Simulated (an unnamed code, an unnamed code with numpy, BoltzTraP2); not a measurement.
# WN2: polar coupling, polarons and model mobilities

Estimate the carrier mobilities of WN2 from masses, dielectric constants, phonons and deformation potentials. The cell was relaxed beforehand at this level; its volume lies 3.5 % under that of the starting entry.

Program: the unnamed code. Level of theory: DFT LDA, scalar-relativistic, plane waves, PAW. Results are calculated unless marked as measured.

Most raw output is cut from this account.

## (1) The structure

Symmetry: P-6m2, No. 187, hexagonal system. The conventional cell has a = 2.878 Å, b = 2.878 Å, c = 3.867 Å, α = 90.00°, β = 90.00°, γ = 120.00°. Nearest to W lie 6 N at 2.07 Å. Nearest to N lie 1 N at 1.40 Å and 3 W at 2.07 Å. Farther neighbours and most contacts between anions are not listed.

## (2) Tight relaxation

The runs that follow take small differences, which need a base closer to rest than an ordinary relaxation gives.

The input, input.yaml:

```yaml
crystal:
  lattice:
    - [2.8778185699, 0.0, 0.0]
    - [-1.438909285, 2.492263989, 0.0]
    - [0.0, 0.0, 3.8672993846]
  atoms:
    - { symbol: W, position: [0.6666666667, 0.3333333333, 0.5] }
    - { symbol: "N", position: [0.0, 0.0, 0.8195014439] }
    - { symbol: "N", position: [0.0, 0.0, 0.1804985561] }
kpoints:
  mp_grid: { grid: [12, 12, 8] }
hamiltonian:
  xc: lda
scf:
  occupations: { method: fixed }
output:
  forces: true
  stress: true
  eigenvalues: true
relax:
  adjacent_minimum: "off"
  f_tol: 0.001
  max_steps: 60
  cell: { stress_tol: 0.01 }
```

On the command line:

```console
$ dft run input.yaml --threads 2 --pin off --max-ram 5120MiB --backend cpu --events-out ev --progress --plain --runs-dir out
```

Wall time 16 s (2 threads of Arm Neoverse V2, shared host); peak memory 0.34 GiB; 32 s of CPU time.

Little changed from the start: no atom moved by 0.005 Å and no cell edge by 0.1 %.

Numbers from this step:

- free energy: -10879.1957 eV
- pressure: 6.42e-4 GPa
- energy per atom: -3626.3986 eV
- volume per atom: 9.246 Å³
- VBM k: 0.3333, 0.3333, -0.5
- CBM k: 0.25, 0.25, -0.5
- gap on the ground-state mesh: 1.259 eV
- direct gap on the ground-state mesh: 1.750 eV

## (3) Effective masses

Central differences along 13 directions give the curvature at each extremum. Two step lengths are used, which the caption names.

The input, input.yaml:

```yaml
crystal:
  lattice:
    - [2.8778287656, 0.0, 0.0]
    - [-1.4389143828, 2.4922728187, 0.0]
    - [0.0, 0.0, 3.8672404181]
  atoms:
    - { symbol: W, position: [0.6666666667, 0.3333333333, 0.5] }
    - { symbol: "N", position: [0.0, 0.0, 0.8195116469] }
    - { symbol: "N", position: [0.0, 0.0, 0.1804883531] }
kpoints:
  mp_grid: { grid: [12, 12, 8] }
hamiltonian:
  xc: lda
scf:
  occupations: { method: gaussian, width: 0.01 }
  n_extra_bands: 9
output:
  eigenvalues: true
  eigenstates:
    kpoints:
      - [0.267878303, 0.267878303, -0.5]
      - [0.271542468, 0.26604622, -0.5]
      - [0.267878303, 0.271051563, -0.5]
      - [0.267878303, 0.267878303, -0.495076077]
      - [0.270469259, 0.268826659, -0.5]
      - [0.270469259, 0.264338991, -0.5]
      - [0.270469259, 0.266582825, -0.49651826]
      - [0.270469259, 0.266582825, -0.50348174]
      [... 204 more points cut here ...]
checkpoint:
  read: start.run
  write: ck
  compress: false
  write_wavefunctions: false
  write_every: 100000
```

Run time: 6.3 s. Hardware: 2 threads; peak memory 0.33 GiB; 12 s of CPU time.

This step gave:

| Property | Result |
| --- | --- |
| gap | 1.225 eV |
| least direct gap at the extrema | 1.765 eV |

Principal masses from central differences at 0.008 and 0.03 1/Å; none where several bands meet, where no mass tensor could be fitted or where the gap at the point is too small for a parabola. Band extrema:

| band | point | k1 | k2 | k3 | valleys in the zone | degeneracy | E - E_VBM (eV) | direct gap there (eV) | m1 (m_e) | m2 (m_e) | m3 (m_e) | DOS mass of one valley (m_e) | conductivity mass (m_e) | non-parabolicity (1/eV) |
| --- | --- | --- | --- | --- | --- | --- | --- | --- | --- | --- | --- | --- | --- | --- |
| conduction | (0.27,0.27,-0.5) | 0.2679 | 0.2679 | -0.5 | 6 | 1 | 1.225 | 1.813 | 0.285 | 0.677 | 2 | 0.728 | 0.547 | - |
| conduction | Γ | 0 | 0 | 0 | 1 | 2 | 1.261 | 2.613 | - | - | - | - | - | - |
| conduction | K | 0.3333 | 0.3333 | 0 | 2 | 1 | 1.315 | 2.093 | 0.323 | 0.323 | 1.6 | 0.551 | 0.44 | - |
| valence | H | 0.3333 | 0.3333 | -0.5 | 2 | 1 | 0 | 1.765 | 0.321 | 0.489 | 0.489 | 0.425 | 0.416 | - |

The refined gap is 1.225 eV, 34 meV under the value on the ground-state mesh, which misses an extremum. Spin–orbit coupling is left out, and with these heavy atoms it can move the edges and change the masses.

## (4) Deformation potentials

Levels of different cells share no zero. Differences between bands need none; single edges are taken against the potential at the nuclei and a deep semicore band.

This step: DFT LDA, scalar-relativistic, plane waves, PAW (unnamed code with numpy post-processing).

This step gave:

| Quantity | Value |
| --- | --- |
| modulus for uniform scaling (Voigt) | 408.6 GPa |
| conduction volume potential | -2.12 eV, from the deepest semicore band |
| valence volume potential | 1.096 eV, from the deepest semicore band |
| longitudinal constants | 642, 642, 1065 GPa, along x, y and z of the run's Cartesian frame, ions relaxed |
| effective acoustic potentials | 5.41, 2.32 eV, electrons and holes, as the scattering model takes them: the volume part, with a shear part where a uniaxial potential or b and d were obtained; below cubic symmetry the r.m.s. over the strain directions that were run, each counted once |
| bulk modulus | 386.9 GPa |
| volume deformation potential of the gap | -3.216 eV, dE_gap/dlnV |
| pressure coefficient of the gap | 4 meV/GPa |

Central differences at +-0.005; hydro per unit volume strain; mean over a degenerate set; potential at the nuclei: smooth potential under a Gaussian of 0.2 Å, mean over atoms; neither reference gives absolute potentials. Deformation, by row:

| strain | band | point | kx (Å⁻¹) | ky (Å⁻¹) | kz (Å⁻¹) | dE/d(strain), from the electrostatic potential at the nuclei (eV) | the same from the deepest semicore band (eV) | lowest branch less the mean (eV) | highest branch less the mean (eV) |
| --- | --- | --- | --- | --- | --- | --- | --- | --- | --- |
| hydro | conduction | (0.27,0.27,-0.5) | -1.17 | 0 | -0.812 | -3.591 | -2.12 | - | - |
| hydro | conduction | Γ | 0 | 0 | 0 | -0.193 | 1.278 | 0 | 0 |
| hydro | conduction | K | -1.456 | 0 | 0 | -1.277 | 0.194 | - | - |
| hydro | valence | H | -1.456 | 0 | -0.812 | -0.375 | 1.096 | - | - |
| xx | conduction | (0.27,0.27,-0.5) | -1.17 | 0 | -0.812 | 0.342 | 1.511 | - | - |
| xx | conduction | (0.27,0.27,-0.5) | -0.585 | -1.013 | -0.812 | -1 | 0.17 | - | - |
| xx | conduction | Γ | 0 | 0 | 0 | 1.95 | 3.12 | -7.518 | 7.518 |
| xx | conduction | K | -1.456 | 0 | 0 | -6.294 | -5.124 | - | - |
| xx | valence | H | -1.456 | 0 | -0.812 | -1.176 | -0.007 | - | - |
| zz | conduction | (0.27,0.27,-0.5) | -1.17 | 0 | -0.812 | -9.685 | -7.601 | - | - |
| zz | conduction | Γ | 0 | 0 | 0 | -4.5 | -2.416 | 0 | 0 |
| zz | conduction | K | -1.456 | 0 | 0 | 8.729 | 10.81 | - | - |
| zz | valence | H | -1.456 | 0 | -0.812 | 1.193 | 3.277 | - | - |

One per cent more volume, by uniform scaling, moves the gap of 1.23 eV by -32 meV.

## (5) Linear response at Γ

Polar scattering is set by the two dielectric constants and the longitudinal optical modes, which linear response at the zone centre gives.

This step: DFT LDA, scalar-relativistic, plane waves, PAW (unnamed code).

input.yaml, the sections that differ from step 3:

```yaml
scf:
  occupations: { method: fixed }
output:
  eigenvalues: true
phonons:
  method: dfpt
  dielectric: true
  rigid_motions: translations
# crystal, kpoints, hamiltonian: as in step 3
# checkpoint: removed
```

It took 68 s on 2 threads; peak memory 0.82 GiB.

Numbers from this step:

```
point group : -6m2
```

ε∞:

```
14.50  0.00  0.00
 0.00 14.50  0.00
 0.00  0.00 10.93
```

ε₀ (ions relaxed, fixed cell):

```
14.54  0.00  0.00
 0.00 14.54  0.00
 0.00  0.00 10.95
```

Born charge (rows field, columns displacement) (e), principal values of the symmetric part by kind of site:

| atom | atoms with these values | low | middle | high | mean |
| --- | --- | --- | --- | --- | --- |
| W1 | 1 | -0.4117 | 0.4180 | 0.4180 | 0.1414 |
| N2 | 2 | -0.2090 | -0.2090 | 0.2059 | -0.0707 |

In full for N2:

```
-0.2090  0.0000  0.0000
 0.0000 -0.2090  0.0000
 0.0000  0.0000  0.2059
```

Transverse modes. Infrared lines, with heights relative to the strongest:

| position (cm⁻¹) | label | IR intensity ((D/A)^2/amu), degenerate modes summed, relative |
| --- | --- | --- |
| 572 | E' | 100 |
| 647 | E'' | 0.0 |
| 760 | A2'' | 49 |
| 1127 | A1' | 0.0 |

No LO-TO term; unit eigenvectors of the mass-weighted matrix. Modes at Γ, with each element's share of the kinetic energy:

| mode | frequency (cm⁻¹) | symmetry | W % | N % |
| --- | --- | --- | --- | --- |
| 1 | 0.0 | - | 87 | 13 |
| 2 | 0.0 | - | 87 | 13 |
| 3 | 0.0 | - | 87 | 13 |
| 4 | 572.4 | E' | 13 | 87 |
| 5 | 572.4 | E' | 13 | 87 |
| 6 | 647.2 | E'' | 0 | 100 |
| 7 | 647.2 | E'' | 0 | 100 |
| 8 | 760.5 | A2'' | 13 | 87 |
| 9 | 1126.7 | A1' | 0 | 100 |

Displacements in mode 4 (572.4 cm⁻¹), the largest set to 1:
```
W1   0.00 -0.15  0.00
N2   0.00  1.00  0.00
N3   0.00  1.00  0.00
```

Displacements in mode 9 (1126.7 cm⁻¹), the largest set to 1:
```
W1   0.00  0.00  0.00
N2   0.00  0.00  1.00
N3   0.00  0.00 -1.00
```

The ions add only 0.03 to the dielectric constant, as the Born charges are small.

## (6) Polaron and mobility models

The masses and dielectric data now enter closed formulas: Feynman's polaron for polar coupling, and, with the potentials and the stiffness, relaxation times for acoustic, polar and impurity scattering.

This step: DFT LDA, scalar-relativistic, plane waves, PAW (unnamed code with numpy post-processing).

Numbers from this step:

| Property | Result |
| --- | --- |
| electron hydrogenic level | 41.8 meV, effective-mass donor or acceptor, conductivity mass and static constant |
| electron bohr radius | 12.9 Å |
| hole hydrogenic level | 31.8 meV, effective-mass donor or acceptor, conductivity mass and static constant |
| hole bohr radius | 17 Å |
| Fröhlich estimate of the gap shift | -0.3 meV, zero-point, weak-coupling estimate |
| Wannier exciton binding | 18.2, 18.1 meV, with eps_inf and with eps_static |

Parabolic valleys; elastic rates added, polar scattering with in-scattering (Rode's ladder). Electrons at 300 K, model:

| n = N_ionised (cm^-3) | mobility (cm²/Vs) | \|S\| (uV/K) | conductivity (S/cm) | power factor (uW/cm K²) |
| --- | --- | --- | --- | --- |
| 1.00e15 | 4290 | 1163 | 0.688 | 0.93 |
| 1.00e16 | 3540 | 981 | 5.66 | 5.46 |
| 1.00e17 | 2080 | 818 | 33.3 | 22.3 |
| 1.00e18 | 784 | 662 | 126 | 55.1 |
| 1.00e19 | 260 | 474 | 417 | 93.6 |
| 1.00e20 | 162 | 239 | 2600 | 148 |

Parabolic valleys; elastic rates added, polar scattering with in-scattering (Rode's ladder). Holes at 300 K, model:

| n = N_ionised (cm^-3) | mobility (cm²/Vs) | \|S\| (uV/K) | conductivity (S/cm) | power factor (uW/cm K²) |
| --- | --- | --- | --- | --- |
| 1.00e15 | 39200 | 1009 | 6.27 | 6.38 |
| 1.00e16 | 19000 | 845 | 30.4 | 21.7 |
| 1.00e17 | 5580 | 697 | 89.3 | 43.4 |
| 1.00e18 | 1310 | 528 | 211 | 58.8 |
| 1.00e19 | 389 | 316 | 623 | 62.3 |
| 1.00e20 | 171 | 121 | 2740 | 39.9 |

Isotropic Froehlich model, one effective LO mode; binding, v, w, mass and radius near 0 K, while the mobility takes v and w at 300 K. Polarons, by row:

| carrier | Froehlich alpha | alpha hw (meV) | Feynman binding energy (meV) | v | w | model mass v²/w² (band masses) | radius (Å) | Hellwarth mobility at 300 K (cm²/Vs) |
| --- | --- | --- | --- | --- | --- | --- | --- | --- |
| electron | 0.00209 | 0.165 | 0.165 | 2.95 | 2.95 | 1 | 460 | 52400 |
| hole | 0.00159 | 0.126 | 0.126 | 2.95 | 2.95 | 1 | 689 | 90200 |

300 K, model. Table of mobility by carriers; values in cm²/Vs:

| carriers (cm^-3) | electron, mobility | hole, mobility |
| --- | --- | --- |
| 1.0e15 | 4290 | 39200 |
| 1.0e16 | 3540 | 19000 |
| 1.0e17 | 2080 | 5580 |
| 1.0e18 | 784 | 1310 |
| 1.0e19 | 260 | 389 |
| 1.0e20 | 162 | 171 |

Models at n = N_ionised = 1e16 cm^-3; no intervalley or optical deformation scattering. Table of electron mobility by temperature; values in cm²/Vs:

| temperature (K) | Hellwarth polaron | acoustic | polar optical | impurity | total |
| --- | --- | --- | --- | --- | --- |
| 100 | 9.2e6 | 25000 | 6.9e7 | 14600 | 6950 |
| 150 | 6.3e5 | 13600 | 3.4e6 | 23700 | 6290 |
| 200 | 1.8e5 | 8840 | 7.1e5 | 33800 | 5230 |
| 300 | 52400 | 4810 | 1.4e5 | 56100 | 3540 |
| 400 | 29300 | 3130 | 55000 | 80800 | 2510 |
| 500 | 20700 | 2240 | 31500 | 1.1e5 | 1870 |
| 700 | 13800 | 1350 | 16800 | 1.7e5 | 1180 |

Models at n = N_ionised = 1e16 cm^-3; no intervalley or optical deformation scattering. Table of hole mobility by temperature; values in cm²/Vs:

| temperature (K) | Hellwarth polaron | acoustic | polar optical | impurity | total |
| --- | --- | --- | --- | --- | --- |
| 100 | 1.6e7 | 4.0e5 | 1.2e8 | 16100 | 14500 |
| 150 | 1.1e6 | 2.2e5 | 5.8e6 | 25800 | 19100 |
| 200 | 3.0e5 | 1.4e5 | 1.2e6 | 36500 | 20700 |
| 300 | 90200 | 77100 | 2.3e5 | 60200 | 19000 |
| 400 | 50400 | 50100 | 95000 | 86400 | 15900 |
| 500 | 35700 | 35800 | 54500 | 1.2e5 | 13200 |
| 700 | 23800 | 21600 | 29000 | 1.8e5 | 9600 |

Formulas: α = (e²/4πε₀ħ)(1/ε∞ − 1/ε₀)√(m/2ħω) with the density-of-states mass of one valley; Feynman's variational v and w at temperature (Ōsaka), with Hellwarth's mobility on the conductivity mass; acoustic rate ∝ D² kT g(E)/C; Brooks–Herring impurities; elastic rates added at each energy, and the polar term solved with its in-scattering on Rode's ladder of energies E ± ħω; hydrogenic level 13.6 eV · m/ε₀² on the conductivity mass. The relaxation-time rows were computed again from the same inputs, since a first pass had left out the in-scattering and read low.

The models took:

| Property | Result |
| --- | --- |
| masses from | DFT LDA, scalar-relativistic, plane waves, PAW  |
| coupling from | DFT LDA, scalar-relativistic, plane waves, PAW  |
| ε∞ | 13.31  |
| ε static | 13.34  |
| LO energy | 78.83 meV, effective (Hellwarth-Biaggio B) |
| longitudinal modulus | 783 GPa |
| potential reference | deepest semicore band  |
| electron DOS mass | 0.728 m_e, one valley and band |
| electron conductivity mass | 0.547 m_e |
| electron valleys or bands | 6  |
| electron deformation potential | 5.41 eV (0.5 at least) |
| hole DOS mass | 0.425 m_e, one valley and band |
| hole conductivity mass | 0.416 m_e |
| hole valleys or bands | 2  |
| hole deformation potential | 2.32 eV (0.5 at least) |

## (7) Results

| Item | Value |
| --- | --- |
| electron polaron | α = 0.00209, binding 0.165 meV, Hellwarth mobility (polar modes) 52400 cm²/Vs at 300 K |
| hole polaron | α = 0.00159, binding 0.126 meV, Hellwarth mobility (polar modes) 90200 cm²/Vs at 300 K |
| electron mobility, model, 300 K, 1e17 cm⁻³ | 2080 cm²/Vs |
| hole mobility, model, 300 K, 1e17 cm⁻³ | 5580 cm²/Vs |
| electron hydrogenic level | 41.8 meV, effective-mass donor or acceptor, conductivity mass and static constant |
| electron bohr radius | 12.9 Å |
| hole hydrogenic level | 31.8 meV, effective-mass donor or acceptor, conductivity mass and static constant |
| hole bohr radius | 17 Å |
| Fröhlich estimate of the gap shift | -0.3 meV, zero-point, weak-coupling estimate |
| Wannier exciton binding | 18.2, 18.1 meV, with eps_inf and with eps_static |

In words: The relaxation-time mobilities include in-scattering, computed again from the inputs after a first pass without it. Both carriers couple weakly to the polar modes (α under 1), and a band picture holds. Two models stand side by side: the polaron model dresses the carrier and counts polar modes alone, while the relaxation-time model keeps the bare mass and adds acoustic and impurity scattering, so their mobilities need not agree. Hellwarth's formula also reads low where kT is well under the phonon energy, by about 3kT/2ħω. For electrons at 300 K and 1e16 cm⁻³ the acoustic scattering limits the model's mobility. For holes at 300 K and 1e16 cm⁻³ the impurity scattering limits the model's mobility. The pressure coefficient in the table follows from the strain along each axis, since pressure strains this cell unevenly. The masses differ strongly by direction, which one averaged mobility hides. These are closed-form models on parabolic, isotropic bands, good for trends. They leave out intervalley, optical deformation and piezoelectric scattering, so where polar coupling is weak the mobilities can be several times too high, for holes up to ten times. The order of the valleys is fragile: by their volume potentials in LDA the Γ valley drops below the k = (0.27, 0.27, -0.5) valley at a volume change of about -1.1 %. Semilocal functionals usually give gaps that are too small, and light masses that are too light along with them. Spin–orbit coupling is left out, which can shift and split bands of the heavier elements. Below cubic symmetry pressure strains the axes unequally, so the pressure coefficient is built from the potentials along the axes and differs from −a/B.

[Launcher and loader lines and one remark on files are left out of these logs.]

[Logs are printed without paths, hosts, clocks, repeated set-up lines and the standing remarks that a program may print on its own settings, such as how far it seeks lower states.]

[Hosts, paths, dates, database ids (printed as entryN), source tags and the programs' standing remarks are cut or masked in the printed files.]
